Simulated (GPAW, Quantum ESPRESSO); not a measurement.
# Near-edge structure at the Si K edge of SiOs (Pm-3m), part 4 of 4

Aim: the Si K edge of SiOs (Pm-3m) by two routes, a Lanczos recursion (XSpectra) and a sum over empty bands (GPAW), to see which features are robust.

Quantum ESPRESSO 7.5 and GPAW 26.7.0; core-hole supercells, plane-wave PAW LDA.

So far. Step 10 (Ground state of the crystal (GPAW)): The mesh shows no gap, so the system is treated as a metal and the core electron is put at the Fermi level (neutral cell). Step 11 (Spectrum without a core hole, Si atom 2 (GPAW)): Main maxima below 24 eV (height): 1.3 eV (0.98), 3.3 eV (0.91), 6.5 eV (2.28), 10.5 eV (1.22) and 13.0 eV (1.14). 

**13. Spectrum with XCH, Si atom 2 (GPAW)**

Level of this step: X-ray absorption from dipole matrix elements to empty bands, plane-wave PAW LDA (GPAW).

The holes are 5.9 Å apart. The excited electron is kept in the cell, where it fills the lowest empty states and screens the hole. After the field has converged, empty bands are computed with the density fixed and the dipole matrix elements are summed.

Input file xas.py:

```python
import numpy as np
from ase import Atoms
from ase.parallel import parprint, paropen
from gpaw import GPAW, PW, FermiDirac, Mixer, MixerDif, setup_paths
from gpaw.test import gen
setup_paths.insert(0, '.')
gen('Si', name='fch1s', xcname='LDA', corehole=(1, 0, 1), write_xml=True)
from gpaw.mpi import world
world.barrier()

atoms = Atoms('Os8Si8',
    cell=[[5.875578, 0, 0],
     [0, 5.875578, 0],
     [0, 0, 5.875578]],
    scaled_positions=[[0, 0, 0],
     [0, 0, 0.5],
     [0, 0.5, 0],
     [0.5, 0, 0],
     [0, 0.5, 0.5],
     [0.5, 0, 0.5],
     [0.5, 0.5, 0],
     [0.5, 0.5, 0.5],
     [0.25, 0.25, 0.25],
     [0.25, 0.25, 0.75],
     [0.25, 0.75, 0.25],
     [0.75, 0.25, 0.25],
     [0.25, 0.75, 0.75],
     [0.75, 0.25, 0.75],
     [0.75, 0.75, 0.25],
     [0.75, 0.75, 0.75]],
    pbc=True)
atoms.calc = calc = GPAW(legacy_gpaw=True, mode=PW(500), xc='LDA', setups={8: 'fch1s'},
    kpts={'size': (4, 4, 4), 'gamma': True}, occupations=FermiDirac(0.1),
    charge=-1, mixer=Mixer(0.1, 5, 50), maxiter=150,
    convergence={'density': 0.0001}, txt='scf.txt')
energy = atoms.get_potential_energy() + calc.get_reference_energy()
ef = calc.get_fermi_level()
out = dict(energy=energy, fermi=ef, forces=atoms.get_forces().tolist())
parprint(f'all-electron energy {energy:.4f} eV, Fermi level {ef:.4f} eV')
ev = np.array([[calc.get_eigenvalues(k, s) for k in range(len(calc.get_ibz_k_points()))] for s in range(calc.get_number_of_spins())])
out['homo'], out['lumo'], out['counts'] = ev[ev < ef].max(), ev[ev > ef].min(), sorted(set((ev < ef).sum((0, 2)).tolist()))
out['filled'] = (ev[:, 0] < ef).sum(1).tolist()

from ase.units import Ha
from gpaw.xas import dipole_matrix_elements
nb = int(calc.get_number_of_electrons() / 2) + 163
top, nb = nb, nb + 8 + nb // 12
nscf = calc.fixed_density(kpts={'size': (5, 5, 5), 'gamma': True}, nbands=nb,
    convergence={'bands': top, 'eigenstates': 1e-5}, maxiter=60, txt='nscf.txt')
cell = atoms.cell.array
ops = [cell.T @ U.T @ np.linalg.inv(cell.T) for U in nscf.wfs.kd.symmetry.op_scc]
E = np.arange(-6, 34, 0.1)
fwhm = np.interp(E, [4, 25], [0.9, 3.5])
Y, X, zero, highest = 0, 0, 1e9, 1e9
for spin in range(nscf.get_number_of_spins()):
    wfs = nscf.wfs
    A = dipole_matrix_elements(wfs.setups[8])
    eps = np.zeros((wfs.kd.nibzkpts, nb))
    d = np.zeros((3, A.shape[1], wfs.kd.nibzkpts, nb), complex)
    for kpt in wfs.kpt_u:
        if kpt.s == spin and 8 in kpt.P_ani:
            eps[kpt.k] = kpt.eps_n * Ha
            d[:, :, kpt.k] = (kpt.weight * wfs.nspins / 2) ** 0.5 * np.inner(A, kpt.P_ani[8])
    world.sum(eps)
    world.sum(d)
    T = np.einsum('amkn,bmkn->abkn', d, d.conj()).real
    T = sum(np.einsum('ai,ijkn,bj->abkn', R, T, R) for R in ops) / len(ops)
    empty = eps > ef
    zero, highest = min(zero, eps[empty].min()), min(highest, eps[:, top - 1].min())
    lines = [(eps, T, empty)] if spin == 0 else lines + [(eps, T, empty)]
for eps, T, empty in lines:
    f = np.einsum('aakn->akn', T).reshape(3, -1)
    x = eps.ravel() - zero
    w = np.interp(x, E, fwhm) / 2.35482
    g = np.exp(-0.5 * ((E[:, None] - x) / w) ** 2) / (w * (2 * np.pi) ** 0.5)
    Y = Y + (f * empty.ravel()) @ g.T
    X = X + (f * ~empty.ravel()) @ g.T
out.update(E=E.round(2).tolist(), xas=Y.tolist(), xes=X.tolist(), zero=zero, valid=highest - zero, nk=len(eps), nb=nb)
for i in range(0, len(E), 10):
    parprint(f'{E[i]:7.2f}', *(f'{v:10.3e}' for v in Y[:, i]))
import json
with paropen('out.json', 'w') as f:
    json.dump(out, f)
```

On the command line:

```console
$ OMP_NUM_THREADS=1 mpirun -n 4 gpaw python xas.py
```

Numbers of over 12 decimals in the logs are rounded to 6 here.

The program printed:

```text
Input parameters:
  charge: -1
  convergence: {density: 0.0001}
  kpts: {gamma: True,
         size: (4, 4, 4)}
  maxiter: 150
  mixer: {backend: pulay,
          beta: 0.1,
          method: separate,
          nmaxold: 5,
          weight: 50}
  mode: {ecut: 500.0,
         name: pw}
  occupations: {fixmagmom: False,
                name: fermi-dirac,
                width: 0.1}
  setups: {8: fch1s}

Initialize ...

[... PAW data sets ...]

Reference energy: -3810273.325591  # eV

Spin-paired calculation

[... convergence settings ...]
Symmetries present (total): 6
  [... symmetry matrices ...]

64 k-points: 4 x 4 x 4 Monkhorst-Pack grid + [1/8,1/8,1/8]
13 k-points in the irreducible part of the Brillouin zone
       k-points in crystal coordinates                weights
   0:     0.00000000    0.00000000    0.00000000          1/64
   1:     0.25000000    0.00000000   -0.25000000          6/64
   2:     0.25000000    0.00000000    0.00000000          6/64
   3:     0.25000000    0.25000000   -0.25000000          6/64
   4:     0.25000000    0.25000000    0.00000000          6/64
   5:     0.25000000    0.25000000    0.25000000          2/64
   6:     0.50000000    0.00000000    0.00000000          3/64
   7:     0.50000000    0.25000000   -0.25000000          6/64
   8:     0.50000000    0.25000000    0.00000000         12/64
   9:     0.50000000    0.25000000    0.25000000          6/64
          ...
  12:     0.50000000    0.50000000    0.50000000          1/64

Wave functions: Plane wave expansion
  Cutoff energy: 500.000 eV
  Number of coefficients (min, max): 5110, 5232
  Pulay-stress correction: 0.000000 eV/Ang^3 (de/decut=0.000000)
  Using FFTW library
  Wavefunction extrapolation:
    Improved wavefunction reuse through dual PAW basis

Occupation numbers: Fermi-Dirac:
  width: 0.1000  # eV

Eigensolver
   Davidson(niter=2)

Densities:
  Coarse grid: 32*32*32 grid
  Fine grid: 64*64*64 grid
  Total Charge: 0.000000

Density mixing:
  Method: separate
  Backend: pulay
  Linear mixing parameter: 0.1
  old densities: 5
  Width of damping distribution: 1.1
  Damping of long wavelength oscillations: 50

[... Hamiltonian set-up ...]
Number of atoms: 16
Number of atomic orbitals: 128
Number of bands in calculation: 91
Number of valence electrons: 145
Bands to converge: occupied

... initialized

Initializing position-dependent things.

Density initialized from atomic densities
Creating initial wave functions:
  91 bands from LCAO basis set

Positions:
   0 Os     0.000000    0.000000    0.000000    ( 0.0000,  0.0000,  0.0000)
   1 Os     0.000000    0.000000    2.937789    ( 0.0000,  0.0000,  0.0000)
   2 Os     0.000000    2.937789    0.000000    ( 0.0000,  0.0000,  0.0000)
   3 Os     2.937789    0.000000    0.000000    ( 0.0000,  0.0000,  0.0000)
   4 Os     0.000000    2.937789    2.937789    ( 0.0000,  0.0000,  0.0000)
   5 Os     2.937789    0.000000    2.937789    ( 0.0000,  0.0000,  0.0000)
   6 Os     2.937789    2.937789    0.000000    ( 0.0000,  0.0000,  0.0000)
[...]
13 Si     4.406683    1.468894    4.406683    ( 0.0000,  0.0000,  0.0000)
  14 Si     4.406683    4.406683    1.468894    ( 0.0000,  0.0000,  0.0000)
  15 Si     4.406683    4.406683    4.406683    ( 0.0000,  0.0000,  0.0000)

Unit cell:
           periodic     x           y           z      points  spacing
  1. axis:    yes    5.875578    0.000000    0.000000    32     0.1836
  2. axis:    yes    0.000000    5.875578    0.000000    32     0.1836
  3. axis:    yes    0.000000    0.000000    5.875578    32     0.1836

  Lengths:   5.875578   5.875578   5.875578
  Angles:   90.000000  90.000000  90.000000

Effective grid spacing dv^(1/3) = 0.1836

iter:   1  -167.333590
iter:   2  -165.652614   -0.50  -1.23
iter:   3  -164.476405   -0.95  -1.30
iter:   4  -164.439485   -1.88  -1.44
iter:   5  -164.791904   -1.46  -1.48
iter:   6  -164.578130   -1.55  -1.91
iter:   7  -164.682942   -1.62  -2.13
iter:   8  -164.444875   -2.54  -1.97
iter:   9  -164.455678   -1.92  -2.28
iter:  10  -164.417827c  -3.01  -2.43
iter:  11  -164.417590c  -4.09  -3.07
iter:  12  -164.417832c  -4.52  -3.16
iter:  13  -164.417329c  -4.70  -3.27
iter:  14  -164.417288c  -5.49  -3.66
iter:  15  -164.417286c  -5.89  -3.83
iter:  16  -164.417290c  -6.46  -4.01c
iter:  17  -164.417275c  -6.35  -4.05c
iter:  18  -164.417277c  -7.05  -4.27c
iter:  19  -164.417280c  -7.41c -4.57c

Converged after 19 iterations.

Dipole moment: (0.011488, 0.011488, 0.011488) |e|*Ang

Energy contributions relative to reference atoms: (reference = -3810273.325591)

Kinetic:       +117.134591
Potential:      -94.006242
External:        +0.000000
XC:            -184.954168
Entropy (-ST):   -0.092342
Local:           -2.545289
SIC:             +0.000000
--------------------------
Free energy:   -164.463451
Extrapolated:  -164.417280

Showing only first 2 kpts
 Kpt  Band  Eigenvalues  Occupancy
  0    70     15.49782    0.00001
  0    71     15.49782    0.00001
  0    72     15.49782    0.00001
  0    73     15.62350    0.00000

  1    70     13.41330    1.99965
  1    71     13.43895    1.99955
  1    72     15.03705    0.00101
[...]
Fermi level: 14.27800

No gap
No difference between direct/indirect transitions

Forces in eV/Ang:
  0 Os    0.06137    0.06137    0.06137
  1 Os    0.06137    0.06137   -0.06135
  2 Os    0.06137   -0.06135    0.06137
  3 Os   -0.06135    0.06137    0.06137
  4 Os    0.06135   -0.06137   -0.06137
  5 Os   -0.06137    0.06135   -0.06137
  6 Os   -0.06137   -0.06137    0.06135
[...]
13 Si   -0.00000    0.00000   -0.00000
 14 Si   -0.00000   -0.00000    0.00000
 15 Si    0.00000    0.00000    0.00000
Scalar-relativistic atomic LDA calculation for Si (Silicon, Z=14)
Core hole in 1s state (1s occupation: 1.0)
450 radial gridpoints.
|------------------------------------------------|
|------------------------------------------------|
[... the atom generator's iteration count ...]

Energy contributions:
-------------------------
Kinetic:     +220.780583
XC:           -16.024777
Potential:   -425.439960
-------------------------
Total:       -220.684154

state      eigenvalue         ekin         rmax
-----------------------------------------------
1s^1.0 :   -70.908741    95.421565        0.072
2s^2.0 :    -6.456485    14.802915        0.434
2p^6.0 :    -4.992185    14.606350        0.356
3s^2.0 :    -0.832237     2.282916        1.576
3p^2.0 :    -0.531202     1.774628        1.742
-----------------------------------------------
(units: Bohr and Hartree)

Generating PAW setup
Kinetic energy of the core from tauc = 213.098295270902
Cutoffs:
rc(s)=2.000
rc(p)=2.000
rc(d)=2.000
rc(vbar)=1.800
rc(comp)=2.000
rc(nct)=2.000

Kinetic energy of the core states: 212.665494
Charge: 1.0
Core electrons: 9.0
Valence electrons: 4.0
Pseudo-core charge: 0.076274
Shape function alpha=2.500
Pseudo-electron charge 4.459138
state    eigenvalue         norm
--------------------------------
3s(2) :    -0.832237     1.189334
*s    :     0.167763
3p(2) :    -0.531202     1.002098
*p    :     0.468798
*d    :     0.000000
--------------------------------

Diagonalizing with gridspacing h=0.050

state   all-electron     PAW
-------------------------------
3s:      -0.832237    -0.832487
3p:      -0.531202    -0.531501
*d:                   -0.147046
*f:                   -0.019078
-------------------------------
all-electron energy -3810437.7429 eV, Fermi level 14.2780 eV
[...]
31.00  4.490e-06  4.490e-06  4.490e-06
  32.00  4.359e-06  4.359e-06  4.359e-06
  33.00  4.343e-06  4.343e-06  4.343e-06
```

The Si K spectrum, Si atom 2, excited-electron core hole (neutral cell) (energy from the lowest empty level; intensity scaled to a mean of 1 over the first 20 eV):

```tsv
E (eV)	intensity
-2.0	0.00
-1.5	0.00
-1.0	0.00
-0.5	0.08
0.0	0.40
0.5	0.94
1.0	1.63
1.5	1.61
2.0	1.37
2.5	1.47
3.0	1.26
3.5	1.48
4.0	1.91
4.5	1.92
5.0	1.96
5.5	1.82
6.0	1.72
6.5	1.55
7.0	1.13
7.5	0.76
8.0	0.60
8.5	0.68
9.0	0.85
9.5	0.97
10.0	1.02
10.5	0.99
11.0	0.94
11.5	0.92
12.0	0.94
12.5	0.92
13.0	0.86
13.5	0.80
14.0	0.76
14.5	0.74
15.0	0.71
15.5	0.67
16.0	0.62
16.5	0.58
17.0	0.54
17.5	0.49
18.0	0.43
18.5	0.36
19.0	0.31
19.5	0.27
20.0	0.25
20.5	0.26
21.0	0.31
21.5	0.38
22.0	0.48
22.5	0.60
23.0	0.73
23.5	0.84
24.0	0.94
24.5	1.01
25.0	1.05
25.5	1.06
26.0	1.05
26.5	1.02
27.0	0.98
27.5	0.94
28.0	0.92
28.5	0.90
29.0	0.88
29.5	0.86
30.0	0.83
30.5	0.81
31.0	0.78
31.5	0.77
32.0	0.76
```

Main maxima below 24 eV (height): 1.2 eV (1.74), 2.5 eV (1.47), 5.0 eV (1.96) and 10.1 eV (1.02). 

The total-energy difference is 1844.36 eV. With the free-atom term of -14.86 eV for this edge, the photon energy is 1829.50 eV.

**14. The two programs side by side**

The line shapes differ (Lorentzian half width 0.4 eV up to 4 eV, rising linearly to 1.75 eV at 25 eV (not a setting of the program: the run's 0.4 eV curve was folded afterwards with a further Lorentzian above 4 eV), against Gaussian full width 0.9 eV up to 4 eV, rising linearly to 3.5 eV at 25 eV), so both get a further Gaussian of 1.5 eV full width before they are compared; the Lorentzian tails remain.

```tsv
E (eV)	XSpectra	GPAW
-2.00	0.10	0.00
-1.25	0.18	0.04
-0.50	0.38	0.24
0.25	0.77	0.74
1.00	1.18	1.29
1.75	1.35	1.46
2.50	1.39	1.42
3.25	1.51	1.50
4.00	1.70	1.75
4.75	1.76	1.88
5.50	1.64	1.80
6.25	1.43	1.56
7.00	1.13	1.16
7.75	0.91	0.81
8.50	0.88	0.76
9.25	0.93	0.88
10.00	0.97	0.97
10.75	0.95	0.96
11.50	0.93	0.93
12.25	0.90	0.91
13.00	0.85	0.86
13.75	0.80	0.79
14.50	0.75	0.74
15.25	0.71	0.69
16.00	0.65	0.62
16.75	0.61	0.56
17.50	0.56	0.48
18.25	0.51	0.40
19.00	0.48	0.32
19.75	0.47	0.28
20.50	0.49	0.29
21.25	0.55	0.36
22.00	0.65	0.50
22.75	0.77	0.66
23.50	0.88	0.83
24.25	0.96	0.96
25.00	0.99	1.03
25.75	0.99	1.04
26.50	0.98	1.01
27.25	0.97	0.96
28.00	0.96	0.92
28.75	0.96	0.89
29.50	0.95	0.86
30.25	0.93	0.82
31.00	0.92	0.79
31.75	0.91	0.77
```

```tsv
	XSpectra	GPAW
k mesh of the spectrum	5×5×5	5×5×5
cutoff (eV)	735	500
highest intensity below 16 eV after the common broadening, eV (height)	4.6 (1.76)	4.8 (1.88)
zero, corrected photon energy (eV)	1829.6	1829.5
core time, hole field and spectrum	24 min	-
```

**15. What the core hole does**

XSpectra's curves. Both curves are counted from their own zero, so only the shift of weight within the empty states shows.

```tsv
E (eV)	no hole	XCH
-2.0	0.05	0.08
-1.0	0.08	0.14
0.0	0.24	0.54
1.0	0.66	1.39
2.0	0.76	1.33
3.0	0.77	1.26
4.0	0.86	1.73
5.0	1.17	1.84
6.0	1.64	1.69
7.0	1.97	1.11
8.0	1.01	0.69
9.0	0.82	1.01
10.0	1.13	1.12
11.0	1.30	0.87
12.0	1.00	1.13
13.0	1.25	0.88
14.0	1.08	0.74
15.0	1.11	0.78
16.0	0.99	0.63
17.0	0.83	0.66
18.0	0.65	0.46
19.0	0.54	0.38
20.0	0.44	0.29
21.0	0.32	0.32
22.0	0.40	0.60
23.0	0.46	0.90
24.0	0.67	1.27
25.0	1.21	1.19
26.0	1.42	1.29
27.0	1.18	1.02
28.0	0.89	0.91
29.0	1.16	1.26
30.0	1.33	0.96
31.0	1.02	1.02
32.0	1.15	0.93
```

With each curve scaled to its own mean, the area from −2 to 6 eV with the hole is 9.0 against 5.5, and the centre of weight from −1 to 20 eV moves by -1.6 eV: the hole pulls the absorber's empty states down.

**16. Summary of results**

```yaml
absorber_and_edge: Si K, atom 2 of the ground-state input (counted from 1)
surroundings: 8 Os at 2.54 Å and 6 Si at 2.94 Å (cube and octahedron, as in bcc, site symmetry m-3m)
highest_intensity_below_16_ev_xspectra_narrow_line: 5.0 eV above the zero, height 1.85
photon_energy_of_the_zero_with_the_added_terms: 1829.6 eV (raw 1844.5 eV; LDA puts this hole about 8 eV below PBE, itself good to a few eV)
```

What this shows: The two programs agree closely: 8 % r.m.s. remains over the first 14 eV after a relative shift of 0.0 eV, and their photon-energy zeros differ by 0.2 eV. In XSpectra the Si K edge of atom 2, with 8 Os at 2.54 Å and 6 Si at 2.94 Å (cube and octahedron, as in bcc, site symmetry m-3m), has its highest intensity of the first 16 eV at 5.0 eV above the zero, near 1835 eV in photon energy (LDA puts this hole about 8 eV below PBE, itself good to a few eV), 1.8 times the mean level of the first 20 eV (Lorentzian half width 0.4 eV). In XSpectra: With each curve scaled to its own mean, the area from −2 to 6 eV with the hole is 9.0 against 5.5, and the centre of weight from −1 to 20 eV moves by -1.6 eV: the hole pulls the absorber's empty states down. In GPAW: With each curve scaled to its own mean, the area from −2 to 6 eV with the hole is 9.4 against 5.9, and the centre of weight from −1 to 20 eV moves by -1.5 eV: the hole pulls the absorber's empty states down. 3 further runs of this session are left out of this account as redundant. The holes are only 5.9 Å apart, so the shape is probably not converged with cell size; no larger cell was run here. Lifetime broadening is put in by hand, and intensities beyond about 20 eV depend on it and on the partial waves. The structure is a computed Materials Project entry and may be a hypothetical form.

[Banner, clock and machine lines of the logs are left out without a mark of their own.]

[Logs are printed without paths, hosts, clocks, repeated set-up lines and the standing remarks that a program may print on its own settings, such as how far it seeks lower states.]

[Hosts, paths, dates, database ids (printed as entryN), source tags and the programs' standing remarks are cut or masked in the printed files.]

[Lists of maxima count a maximum above −3 eV only where it reaches 4 % of the highest in the window and stands out from its surroundings by 2 % of it (1.5 % where it reaches 55 %); shoulders and weaker maxima are passed over, and of the rest the first, up to two pre-edge ones and the few strongest are named.]
